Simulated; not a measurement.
# Band gap of CrPbO4 (Crocoite) from density functionals to GW

Aim: the gap of CrPbO4 (Crocoite) at several levels of theory on one structure, with the time that each takes.

Calculated with an electronic-structure code; density functionals, hybrids and G0W0, plane waves, PAW.

**Experimental background.**

- Gap 2.3 eV: direct gap from Urbach-type edge fit; optical absorption; 300 K; bulk crystal (20 um platelet cleaved from natural crystal) (“Effects of high-pressure on the structural, vibrational, and electronic properties of monazite-type PbCrO4”, 2011, arxiv:1111.3765).

Report form: the programs' logs are mostly left out.

In doubt: masses and optical values from hybrid runs of this build are listed as unsure (step 8), which bears on the screening that GW takes from such a start.

### 1. The structure

Symmetry: P2_1/c, No. 14, monoclinic system. The conventional cell has a = 6.790 Å, b = 7.430 Å, c = 8.718 Å, α = 90.00°, β = 127.10°, γ = 90.00°. Nearest to Cr lie 4 O at 1.63 to 1.66 Å. Nearest to Pb lie 6 O at 2.46 to 2.73 Å. Nearest to O lie 1 Cr at 1.66 Å and 2 Pb at 2.46 to 2.54 Å. O has 1 Cr at 1.64 Å and 1 Pb at 2.47 Å nearest. Nearest to O lie 1 Cr at 1.64 Å and 1 Pb at 2.53 Å. Nearest to O lie 1 Cr at 1.63 Å and 2 Pb at 2.56 to 2.73 Å. Farther neighbours and most contacts between anions are not listed.

Geometry: measured cell, ions relaxed with LDA. The runs that relaxed it are not among those shown. Spin-orbit coupling is left out unless a step names it. The default PAW set here is soft_2. Its files were made with PBE.

### 2. LDA on the 4×4×4 mesh

Levels along a band path and on the mesh show where this functional puts the band edges.

This step: DFT, LDA, plane waves, PAW.

input.yaml reads:

```yaml
crystal:
  lattice:
    - [6.79, 0.0, 0.0]
    - [0.0, 7.43, 0.0]
    - [-5.2586571924, 0.0, 6.9533725059]
  atoms:
    - { symbol: Cr, position: [0.6827455781, 0.1648256637, 0.7987421291] }
    - { symbol: Cr, position: [0.3172544219, 0.6648256637, 0.7012578709] }
    - { symbol: Cr, position: [0.3172544219, 0.8351743363, 0.2012578709] }
    - { symbol: Cr, position: [0.6827455781, 0.3351743363, 0.2987421291] }
    - { symbol: Pb, position: [0.1871410961, 0.1341125341, 0.7842370291] }
    - { symbol: Pb, position: [0.8128589039, 0.6341125341, 0.7157629709] }
    - { symbol: Pb, position: [0.8128589039, 0.8658874659, 0.2157629709] }
    - { symbol: Pb, position: [0.1871410961, 0.3658874659, 0.2842370291] }
    - { symbol: O, position: [0.6494316439, 0.0945511798, 0.9623487129] }
    - { symbol: O, position: [0.3505683561, 0.5945511798, 0.5376512871] }
    - { symbol: O, position: [0.3505683561, 0.9054488202, 0.0376512871] }
    - { symbol: O, position: [0.6494316439, 0.4054488202, 0.4623487129] }
    - { symbol: O, position: [0.8549356126, 0.3467126587, 0.8754310506] }
    - { symbol: O, position: [0.1450643874, 0.8467126587, 0.6245689494] }
    - { symbol: O, position: [0.1450643874, 0.6532873413, 0.1245689494] }
    - { symbol: O, position: [0.8549356126, 0.1532873413, 0.3754310506] }
    - { symbol: O, position: [0.1828208078, 0.5129152685, 0.7454805302] }
    - { symbol: O, position: [0.8171791922, 1.0129152685, 0.7545194698] }
    - { symbol: O, position: [0.8171791922, 0.4870847315, 0.2545194698] }
    - { symbol: O, position: [0.1828208078, -0.0129152685, 0.2454805302] }
    - { symbol: O, position: [0.4038137271, 0.2105375638, 0.6106746281] }
    - { symbol: O, position: [0.5961862729, 0.7105375638, 0.8893253719] }
    - { symbol: O, position: [0.5961862729, 0.7894624362, 0.3893253719] }
    - { symbol: O, position: [0.4038137271, 0.2894624362, 0.1106746281] }
kpoints:
  mp_grid: { grid: [4, 4, 4] }
  band_path:
    path:
      - [0.0, 0.0, 0.0]
      - [0.0, 0.5, 0.0]
      - [0.0, 0.5, 0.5]
      - [0.0, 0.0, 0.5]
      - [0.0, 0.0, 0.0]
      - [-0.5, 0.0, 0.5]
      - [-0.5, 0.5, 0.5]
      - [0.0, 0.5, 0.0]
      - [-0.5, 0.5, 0.0]
      - [-0.5, 0.0, 0.0]
      - [0.0, 0.0, 0.0]
    npoints: 10
hamiltonian:
  xc: lda
scf:
  occupations: { method: fermi_dirac, width: 0.02 }
  n_extra_bands: 12
output:
  eigenvalues: true
  forces: true
  stress: true
```

On the command line:

```bash
$ dft run input.yaml --threads 24 --pin off --max-ram 82944MiB --backend cuda --events-out ev --progress --plain --runs-dir out --devices 1 --max-vram 78GiB
```

Run time: 4 s. Hardware: 1 × NVIDIA GB200 (shared by 2 runs) with 24 threads of Arm Neoverse V2, shared host; peak memory 1.2 GiB; 20 s of CPU time.

This step gave:

```
pressure             : -2.933 GPa
filled bands         : 104
gap                  : 1.750 eV
valence top at       : k = (-0.500, 0.000, 0.250)
conduction bottom at : Y_2
least direct gap     : 1.834 eV
```

Over mesh and path the gap is 1.750 eV, from k = (-0.500, 0.000, 0.250) to k = (-0.500, 0.000, 0.000). The least direct gap found is 1.834 eV, at k = (-0.500, 0.000, 0.250).

### 3. LDA+SOC on the 4×4×4 mesh

This run has two-component orbitals with spin-orbit coupling.

This step: DFT, LDA with spin-orbit coupling, plane waves, PAW.

Changes to input.yaml since step 2:

```diff
@@ -38,10 +38,8 @@
       - [0.0, 0.0, 0.5]
-      - [0.0, 0.0, 0.0]
       - [-0.5, 0.0, 0.5]
       - [-0.5, 0.5, 0.5]
-      - [0.0, 0.5, 0.0]
       - [-0.5, 0.5, 0.0]
       - [-0.5, 0.0, 0.0]
-      - [0.0, 0.0, 0.0]
-    npoints: 10
+      - [-0.5, 0.0, 0.25]
+    npoints: 1
 hamiltonian:
@@ -49,4 +47,7 @@
 scf:
-  occupations: { method: fermi_dirac, width: 0.02 }
-  n_extra_bands: 12
+  occupations: { method: fixed }
+  n_extra_bands: 24
+magnetization:
+  noncollinear: true
+  spin_orbit: true
 output:
```

It took 4.8 s on 1 × NVIDIA GB200 (shared by 2 runs) with 24 threads; peak memory 2.1 GiB.

Numbers from this step:

```
pressure             : -3.030 GPa
gap                  : 1.677 eV
valence top at       : k = (-0.500, 0.000, 0.250)
conduction bottom at : Y_2
least direct gap     : 1.760 eV
```

Over mesh and listed points the gap is 1.677 eV, from k = (-0.500, 0.000, 0.250) to k = (-0.500, 0.000, 0.000). The least direct gap found is 1.760 eV, at k = (-0.500, 0.000, 0.250). LDA+SOC against LDA: 1.677 − 1.750 = −0.073 eV, with the same mesh, set of files (read in its fully relativistic form for the spin-orbit run) and cutoff, and both edges at the same k points. The spin-orbit run sees mesh and listed points alone, so its gap is an upper bound: the coupling can move an edge off these points, and the change over the zone, its sign included where it is small, is not known.

### 4. r2SCAN on the 4×4×4 mesh

r2SCAN is a meta-GGA: it depends on the kinetic-energy density as well as on the density and its gradient.

This step: DFT, r2SCAN, plane waves, PAW.

Changes to input.yaml since step 3:

```diff
@@ -45,9 +45,6 @@
 hamiltonian:
-  xc: lda
+  xc: r2scan
 scf:
   occupations: { method: fixed }
-  n_extra_bands: 24
-magnetization:
-  noncollinear: true
-  spin_orbit: true
+  n_extra_bands: 12
 output:
```

It took 3.6 s on 1 × NVIDIA GB200 (shared by 2 runs) with 24 threads; peak memory 1.7 GiB; 9.4 s of CPU time.

This step gave:

```yaml
pressure: 1.591 GPa
gap: 1.983 eV
valence_top_at: k = (-0.500, 0.000, 0.250)
conduction_bottom_at: Y_2
least_direct_gap: 2.060 eV
```

Over mesh and listed points the gap is 1.983 eV, from k = (-0.500, 0.000, 0.250) to k = (-0.500, 0.000, 0.000). The least direct gap found is 2.060 eV, at k = (-0.500, 0.000, 0.250). r2SCAN against LDA: 1.983 − 1.750 = +0.233 eV. The runs also differ in plane-wave cutoff (420 eV and 500 eV), so how much of this comes from the functional alone is not known.

### 5. HSE06 on the 4×2×2 mesh

HSE06 mixes in a quarter of exact exchange at short range.

This step: DFT, HSE06, plane waves, PAW.

Changes to input.yaml since step 4:

```diff
@@ -31,3 +31,3 @@
 kpoints:
-  mp_grid: { grid: [4, 4, 4] }
+  mp_grid: { grid: [4, 2, 2] }
   band_path:
@@ -45,3 +45,3 @@
 hamiltonian:
-  xc: r2scan
+  xc: hse06
 scf:
@@ -51,3 +51 @@
   eigenvalues: true
-  forces: true
-  stress: true
```

Wall time 25 s (1 × NVIDIA GB200 (shared by 2 runs) with 24 threads); peak memory 2.7 GiB.

This step gave:

```yaml
gap: 2.758 eV
valence_top_at: k = (-0.500, 0.000, 0.250)
conduction_bottom_at: Y_2
least_direct_gap: 2.845 eV
exact_exchange_fraction: 0.25
```

Over mesh and listed points the gap is 2.758 eV, from k = (-0.500, 0.000, 0.250) to k = (-0.500, 0.000, 0.000). The least direct gap found is 2.845 eV, at k = (-0.500, 0.000, 0.000). On the 4×2×2 mesh alone the same run gives 2.824 eV, so that mesh misses an edge of HSE06: 2.824 − 2.758 = +0.066 eV. HSE06 against LDA: 2.758 − 1.750 = +1.008 eV. The runs also differ in mesh (4×4×4 and 4×2×2), so how much of this comes from the functional alone is not known.

### 6. PBE0 on the 4×2×2 mesh

PBE0 mixes in a quarter of exact exchange at all distances.

This step: DFT, PBE0, plane waves, PAW.

Changes to input.yaml since step 5:

```diff
@@ -45,3 +45,3 @@
 hamiltonian:
-  xc: hse06
+  xc: pbe0
 scf:
```

It took 25 s on 1 × NVIDIA GB200 (shared by 2 runs) with 24 threads; peak memory 2.5 GiB; 4.1 min of CPU time.

This step gave:

* gap: 3.462 eV
* valence top at: k = (-0.500, 0.000, 0.250)
* conduction bottom at: Y_2
* least direct gap: 3.549 eV
* exact-exchange fraction: 0.25

Over mesh and listed points the gap is 3.462 eV, from k = (-0.500, 0.000, 0.250) to k = (-0.500, 0.000, 0.000). The least direct gap found is 3.549 eV, at k = (-0.500, 0.000, 0.250). On the 4×2×2 mesh alone the same run gives 3.535 eV, so that mesh misses an edge of PBE0: 3.535 − 3.462 = +0.073 eV. PBE0 against HSE06: 3.462 − 2.758 = +0.704 eV, with the same mesh, files and cutoff, and both edges at the same k points.

### 7. G0W0@LDA, 2×2×2 mesh, 918 empty bands, screening to 110 eV

G0W0 replaces the xc potential by a self-energy built once from the orbitals of the start. Levels are corrected in the window of bands that the input names, at points of the mesh.

This step: G0W0 on LDA, plane waves, PAW.

Changes to input.yaml since step 6:

```diff
@@ -31,21 +31,12 @@
 kpoints:
-  mp_grid: { grid: [4, 2, 2] }
-  band_path:
-    path:
-      - [0.0, 0.0, 0.0]
-      - [0.0, 0.5, 0.0]
-      - [0.0, 0.5, 0.5]
-      - [0.0, 0.0, 0.5]
-      - [-0.5, 0.0, 0.5]
-      - [-0.5, 0.5, 0.5]
-      - [-0.5, 0.5, 0.0]
-      - [-0.5, 0.0, 0.0]
-      - [-0.5, 0.0, 0.25]
-    npoints: 1
+  mp_grid: { grid: [2, 2, 2] }
 hamiltonian:
-  xc: pbe0
+  xc: lda
 scf:
   occupations: { method: fixed }
-  n_extra_bands: 12
-output:
-  eigenvalues: true
+gw:
+  n_empty_bands: 918
+  ecut_chi: 110.0
+  qp_bands: [v4, c4]
+  qp_kpoints: band_edges
+  screening: { model: contour_deformation }
```

Wall time 16 s (1 × NVIDIA GB200 (shared by 2 runs) with 24 threads); peak memory 3.5 GiB.

This step gave:

* bands summed: 1022
* RPA ε∞ on this mesh (eigenvalues): 4.630, 4.956, 6.658
* plane waves in the screening matrix: 921
* G0W0 gap over the corrected points: 3.471 eV
* k of the valence top: -0.5, 0, -0.5
* k of the conduction bottom: -0.5, 0, 0
* starting gap on the mesh: 1.794 eV
* Z at the valence top: 0.7324
* Z at the conduction bottom: 0.7186
* least direct G0W0 gap over the corrected points: 3.550 eV

Over all 8 irreducible mesh points the G0W0 gap is 3.471 eV, from k = (-0.500, 0.000, -0.500) to k = (-0.500, 0.000, 0.000). The LDA gap of this run on the mesh is 1.794 eV. The two states that bound the G0W0 gap lie that far apart at the start, so the correction of the gap is 3.471 − 1.794 = +1.677 eV. The program marks 27 of the 64 corrected levels as in doubt (energies apart), neither edge state among them.

### 8. G0W0@HSE06, 2×2×2 mesh, 427 empty bands, screening to 66 eV

This step: G0W0 on HSE06, plane waves, PAW.

Changes to input.yaml since step 7:

```diff
@@ -33,3 +33,3 @@
 hamiltonian:
-  xc: lda
+  xc: hse06
 scf:
@@ -37,4 +37,4 @@
 gw:
-  n_empty_bands: 918
-  ecut_chi: 110.0
+  n_empty_bands: 427
+  ecut_chi: 66
   qp_bands: [v4, c4]
```

The job ended after 39 s (1 × NVIDIA GB200 (shared by 2 runs) with 24 threads; peak memory 3.1 GiB; 2.8 min of CPU time).

Numbers from this step:

```yaml
bands_summed: 531
rpa_eps_infinity_on_this_mesh_eigenvalues: 3.662, 3.870, 4.712
plane_waves_in_the_screening_matrix: 431
g0w0_gap_over_the_corrected_points: 3.843 eV
k_of_the_valence_top: -0.5, 0, -0.5
k_of_the_conduction_bottom: -0.5, 0, 0
starting_gap_on_the_mesh: 2.832 eV
z_at_the_valence_top: 0.7848
z_at_the_conduction_bottom: 0.7648
least_direct_g0w0_gap_over_the_corrected_points: 3.911 eV
```

Over all 8 irreducible mesh points the G0W0 gap is 3.843 eV, from k = (-0.500, 0.000, -0.500) to k = (-0.500, 0.000, 0.000). The HSE06 gap of this run on the mesh is 2.832 eV. The two states that bound the G0W0 gap lie that far apart at the start, so the correction of the gap is 3.843 − 2.832 = +1.011 eV. G0W0@HSE06 against G0W0@LDA with 531 bands (a further run, in the table below): 3.843 − 3.560 = +0.283 eV, with the same mesh, files and cutoffs, and both edges at the same k points. The program doubts an edge level of G0W0@LDA with 531 bands (2×2×2, soft_2 PAW).

### 9. G0W0@r2SCAN, 2×2×2 mesh, 427 empty bands, screening to 66 eV

This step: G0W0 on r2SCAN, plane waves, PAW.

Changes to input.yaml since step 8:

```diff
@@ -33,3 +33,3 @@
 hamiltonian:
-  xc: hse06
+  xc: r2scan
 scf:
```

Elapsed: 10 s, on 1 × NVIDIA GB200 (shared by 2 runs) with 24 threads; peak memory 3.5 GiB.

This step gave:

- bands summed: 531
- RPA ε∞ on this mesh (eigenvalues): 4.143, 4.426, 5.763
- plane waves in the screening matrix: 431
- G0W0 gap over the corrected points: 3.579 eV
- k of the valence top: -0.5, 0, -0.5
- k of the conduction bottom: -0.5, 0, 0
- starting gap on the mesh: 2.036 eV
- Z at the valence top: 0.7528
- Z at the conduction bottom: 0.7312
- least direct G0W0 gap over the corrected points: 3.656 eV

Over all 8 irreducible mesh points the G0W0 gap is 3.579 eV, from k = (-0.500, 0.000, -0.500) to k = (-0.500, 0.000, 0.000). The r2SCAN gap of this run on the mesh is 2.036 eV. The two states that bound the G0W0 gap lie that far apart at the start, so the correction of the gap is 3.579 − 2.036 = +1.543 eV. G0W0@r2SCAN against G0W0@HSE06 with 531 bands: 3.579 − 3.843 = −0.264 eV. The runs also differ in plane-wave cutoff (420 eV and 500 eV), so how much of this comes from the start alone is not known. The program marks 31 of the 64 corrected levels as in doubt (energies apart), neither edge state among them.

(Continued in part 2 of 2.)

[Paths, hosts, dates, memory and timing lines, banners, echoed tables and standing remarks are left out of the program output.]

[Logs are printed without paths, hosts, clocks, repeated set-up lines and the standing remarks that a program may print on its own settings, such as how far it seeks lower states.]

[Runs of the session that timed out or met a known fault of the program may be left out.]

[Cells called generated may have been cut or substituted from an entry of the Crystallography Open Database or the Materials Project.]

[Hosts, paths, dates, database ids (printed as entryN), source tags and the programs' standing remarks are cut or masked in the printed files.]

[Where an RPA ε∞ is given, it is that of the G0W0 mesh and is not shown converged in it. Names of k-points follow the symmetry that the program found, which can be lower than the space group named. Band edges on a path are those of the sampled points; other points can move an edge, and change direct to indirect where valleys lie close.]

[Hybrid gaps are those of their k-mesh and are not shown converged in it.]
